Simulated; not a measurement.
Planning a GW calculation on LiGaO2 (Pna2_1).

```xyz
16
Lattice="5.3950 0.0000 0.0000 0.0000 6.3670 0.0000 0.0000 0.0000 5.0050" Properties=species:S:1:pos:R:3 pbc="T T T"
Li    2.2551    0.8150    2.5526
Li    3.1399    5.5520    0.0500
Li    0.4424    3.9985    0.0500
Li    4.9526    2.3685    2.5526
Ga    0.4438    0.8040    0.0000
Ga    4.9512    5.5630    2.5025
Ga    2.2537    3.9875    2.5025
Ga    3.1413    2.3795    0.0000
O     0.3679    0.7112    1.8493
O     5.0271    5.6558    4.3518
O     2.3296    3.8947    4.3518
O     3.0654    2.4723    1.8493
O     2.1952    0.8761    4.4730
O     3.1998    5.4909    1.9705
O     0.5023    4.0596    1.9705
O     4.8927    2.3074    4.4730
```

The cell and positions come from the Crystallography Open Database and are kept as given unless a step says otherwise.

Runs so far (start LDA, PAW set soft_1 files, 4×2×4 mesh). Times are wall times on 1 × NVIDIA H100 80GB HBM3 (shared by 6 runs) with 3 threads of AMD EPYC 7R13 (Zen 3), shared host, good to a factor of about two.

| bands summed | cutoff (eV) | gap on the mesh (eV) | time |
| --- | --- | --- | --- |
| 210 | 54 | 5.440 | 31 s |
| 494 | 108 | 5.499 | 40 s |

Q: What should the next rung give, with 998 bands and screening to 180 eV, and where is the limit?

The error falls about as one over the bands when the cutoff rises with them. A line through the two highest rungs given predicts 5.521 eV; the run gave 5.613 eV, a miss of 0.092 eV, so the law fails here: the steps don't follow it yet. The two highest rungs put the limit near 5.724 eV, the pair below near 5.542 eV; neither can be trusted until a further rung is run.

Gaps are over the mesh's points; an edge off the mesh would be missed. Limits: not at the basis limit; no spin-orbit coupling; coarse k mesh.

[Paths, hosts, dates, memory and timing lines, banners, echoed tables and standing remarks are left out of the program output.]

[Logs are printed without paths, hosts, clocks, repeated set-up lines and the standing remarks that a program may print on its own settings, such as how far it seeks lower states.]

[Runs of the session that timed out or met a known fault of the program may be left out.]

[Cells called generated may have been cut or substituted from an entry of the Crystallography Open Database or the Materials Project.]

[Hosts, paths, dates, database ids (printed as entryN), source tags and the programs' standing remarks are cut or masked in the printed files.]
